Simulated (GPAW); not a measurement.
# AgI (Iodargyrite): second-harmonic generation and kin

Wanted: χ(2) of AgI (Iodargyrite) below and across the gap. The cell comes from an older database entry, whose edges can differ from later determinations, mostly by under a per cent.

Calculated with GPAW 26.7.0; DFT, PBE, plane-wave PAW (GPAW data sets), scalar-relativistic, independent-particle second-harmonic generation.

Most raw output is cut from this account.

The database entry behind the starting cell is an old determination (1935), so it need not match the best structure at ambient conditions.

**1. The structure**

Symmetry: P6_3mc, No. 186, hexagonal system. The conventional cell has a = 4.590 Å, b = 4.590 Å, c = 7.520 Å, α = 90.00°, β = 90.00°, γ = 120.00°. Nearest to I lie 4 Ag at 2.78 to 2.82 Å. Ag has 4 I at 2.78 to 2.82 Å nearest. Farther neighbours and most contacts between anions are not listed.

**2. Ground state**

First the ground state: is it a metal or has it a gap?

This step: DFT, PBE, plane-wave PAW (GPAW data sets), scalar-relativistic, ground state (GPAW 26.7.0).

File gs.py:

```python
from ase import Atoms
from ase.dft.bandgap import bandgap
from gpaw import GPAW, PW, FermiDirac

atoms = Atoms(['I', 'I', 'Ag', 'Ag'],
              cell=[[4.59000000, 0.00000000, 0.00000000],
                    [-2.29500000, 3.97505660, 0.00000000],
                    [0.00000000, 0.00000000, 7.52000000]],
              scaled_positions=[[0.33333333, 0.66666667, 0.50000000],
                                [0.66666667, 0.33333333, 0.00000000],
                                [0.33333333, 0.66666667, 0.13000000],
                                [0.66666667, 0.33333333, 0.63000000]],
              pbc=[True, True, True])
atoms.calc = GPAW(mode=PW(400), xc='PBE', kpts={'size': (6, 6, 3), 'gamma': True},
                  occupations=FermiDirac(0.05), maxiter=150, txt='gs.txt')
print('energy (eV)', atoms.get_potential_energy())
print('Fermi level (eV)', atoms.calc.get_fermi_level())
print('valence electrons', atoms.calc.get_number_of_electrons())
print('gap (eV)', bandgap(atoms.calc, output=None)[0])
print('direct gap (eV)', bandgap(atoms.calc, direct=True, output=None)[0])
atoms.calc.write('gs.gpw')
```

Run with:

```bash
OMP_NUM_THREADS=1 python gs.py
```

It took 40 s on 1 thread of Arm Neoverse V2, shared host; peak memory 0.21 GiB.

Read-outs, printed or worked out from the files:

| Item | Value |
| --- | --- |
| energy | -9.631 eV |
| Fermi energy | 3.729 eV |
| gap on the k-mesh | 1.371 eV |
| direct gap on the mesh | 1.371 eV |
| electrons | 48 |

There is a gap, 1.37 eV on this mesh (points off the mesh can give less).

**3. Momentum matrix elements**

First the matrix elements, on the mesh without point-group folding.

This step: DFT, PBE, plane-wave PAW (GPAW data sets), scalar-relativistic, bands at fixed density, momentum matrix elements (GPAW 26.7.0).

File nlo.py:

```python
from ase.dft.bandgap import bandgap
from gpaw import GPAW, FermiDirac
from gpaw.nlopt.matrixel import make_nlodata

calc = GPAW('gs.gpw').fixed_density(kpts={'size': (6, 6, 4), 'gamma': True}, nbands=46, convergence={'bands': 40},
                                    occupations=FermiDirac(0.001), symmetry={'point_group': False, 'time_reversal': True}, txt='nlo.txt')
print('gap (eV)', bandgap(calc, output=None)[0])
print('direct gap (eV)', bandgap(calc, direct=True, output=None)[0])
print('top band over the Fermi level (eV)', min(calc.get_eigenvalues(kpt=k)[39] for k in range(len(calc.get_ibz_k_points()))) - calc.get_fermi_level())
calc.write('nlo.gpw', mode='all')
make_nlodata('nlo.gpw', ni=0, nf=40).write('mml.npz')
```

Run with:

```bash
OMP_NUM_THREADS=1 python nlo.py
```

Wall time 2.8 min (1 thread); peak memory 0.37 GiB.

**4. Second-harmonic generation**

χ(2) couples two photons to one and vanishes in a crystal with a centre of inversion.

This step: DFT, PBE, plane-wave PAW (GPAW data sets), scalar-relativistic, independent-particle second-harmonic generation (GPAW 26.7.0).

File shg.py:

```python
import numpy as np
from gpaw.mpi import world
from gpaw.nlopt.basic import NLOData
from gpaw.nlopt.shg import get_shg

nlodata = NLOData.load('mml.npz', comm=world)
w = np.linspace(0.05, 6, 121)
for pol in ['xxz', 'zxx', 'zzz']:
    x = get_shg(nlodata, freqs=w, eta=0.1, pol=pol, eshift=1.0, gauge='lg', out_name=f'shg_{pol}.npy')
    np.savetxt(f'shg_{pol}.txt', np.c_[w, x[1].real * 1e12, x[1].imag * 1e12], fmt='%.5g', header='eV, Re and Im chi(2) in pm/V')
```

Run with:

```bash
OMP_NUM_THREADS=1 python shg.py
```

It took 63 s on 1 thread; peak memory 0.1 GiB.

Read-outs, printed or worked out from the files:

* largest chi(2) component at low energy: 8.059 pm/V
* largest chi(2) at a resonance: 382.5 pm/V

Sum at mesh points, not converged in k. The |χ(2)(−2ω;ω,ω)| by pump photon energy:

```
pump photon energy (eV)  xxz (pm/V)  zxx (pm/V)  zzz (pm/V)
                   0.25        5.57        8.24        8.07
                   0.50        5.82        9.04        8.06
                   0.75        6.27        10.9        7.75
                   1.00        6.84        15.8        6.49
                   1.25        11.8        16.7        21.9
                   1.50        17.0        9.68        17.8
                   1.75        13.8        18.1        50.3
                   2.00        20.4        11.7        64.7
                   2.25        14.4        22.4        39.5
                   2.50        21.5        41.1        84.8
                   2.75        39.3        19.7         154
                   3.00        20.3        41.5         152
                   3.25        9.54        36.8         195
                   3.50        25.4        18.5         209
                   3.75        20.2        63.4         237
                   4.00        49.2        75.2         139
                   4.25        77.9        35.2         215
                   4.50        93.9        34.6         371
                   4.75        34.5        14.7         158
                   5.00        41.1        23.9        41.2
                   5.25        8.22        37.1        30.9
                   5.50        22.0        11.2        93.0
                   5.75        32.9        10.3        36.7
                   6.00        17.2        28.5        31.2
```

**5. Scissors in SHG of 2 eV**

The gap is opened by hand; the transitions move up and the static response falls.

File shg.py:

```python
import numpy as np
from gpaw.mpi import world
from gpaw.nlopt.basic import NLOData
from gpaw.nlopt.shg import get_shg

nlodata = NLOData.load('mml.npz', comm=world)
w = np.linspace(0.05, 6, 121)
for pol in ['xxz', 'zxx']:
    x = get_shg(nlodata, freqs=w, eta=0.15, pol=pol, eshift=2.0, gauge='lg', out_name=f'shg_{pol}.npy')
    np.savetxt(f'shg_{pol}.txt', np.c_[w, x[1].real * 1e12, x[1].imag * 1e12], fmt='%.5g', header='eV, Re and Im chi(2) in pm/V')
```

Run with:

```bash
OMP_NUM_THREADS=1 python shg.py
```

The job ended after 42 s (1 thread; peak memory 0.1 GiB).

Numbers from this step:

- largest chi(2) component at low energy: 4.640 pm/V
- largest chi(2) at a resonance: 51.11 pm/V

Sum at mesh points, not converged in k. Table of |χ(2)(−2ω;ω,ω)| by pump photon energy:

```
pump photon energy (eV)  xxz (pm/V)  zxx (pm/V)
                   0.25        3.75        4.71
                   0.50        3.88        4.93
                   0.75        4.11        5.35
                   1.00        4.46        6.09
                   1.25        4.98        7.42
                   1.50        5.77        10.2
                   1.75        8.39        9.89
                   2.00        11.7        8.58
                   2.25        11.4        11.8
                   2.50        14.3        10.3
                   2.75        13.5        19.5
                   3.00        17.7        28.6
                   3.25        23.9        6.99
                   3.50        17.9        27.5
                   3.75        19.9        31.3
                   4.00        16.7        18.5
                   4.25        31.4        14.6
                   4.50        20.1        14.3
                   4.75        46.7        24.1
                   5.00        47.5        34.2
                   5.25        37.9        23.4
                   5.50        36.7        6.24
                   5.75        21.9        11.1
                   6.00        6.09        21.8
```

The low-energy χ(2) zxx goes from 8.02 to 4.64 pm/V, at about the same cost with the bands' step included (this step alone took 42 s, against 63 s).

**6. What came out**

```yaml
largest_chi_2_component_at_low_energy_second_harmonic_generation_zzz_scissors_1_ev: 8.06 pm/V
largest_chi_2_component_at_low_energy_scissors_in_shg_of_2_ev_zxx: 4.64 pm/V
```

χ(2) at low energy, read on the largest component that both runs hold, moves in “scissors in SHG of 2 eV” (-42 %). The largest component at low energy is 8.06 pm/V with a scissors shift of 1 eV; the highest resonance of the components run reaches 382 pm/V on the program's fine grid, a height that hangs on mesh and broadening. Heights and fine structure depend on the k-mesh and the broadening typed. These are independent-particle sums without local fields or excitons; the scissors shift is typed, and χ(2) falls as the gap grows. Far below the gap xxz and zxx should agree (Kleinman symmetry); they don't here, so these values are doubtful. Spin-orbit coupling is left out although heavy atoms are present. Second-order sums converge slowly in k, and this mesh is coarse, so single components can be off by a large factor. Besides steps told in other documents, this task had 1 run with a known fault of program or setting; those not told in a step above aren't shown.

[Machine, clock and banner lines and Python warnings are left out of the logs.]

[Logs are printed without paths, hosts, clocks, repeated set-up lines and the standing remarks that a program may print on its own settings, such as how far it seeks lower states.]

[Hosts, paths, dates, database ids (printed as entryN), source tags and the programs' standing remarks are cut or masked in the printed files.]
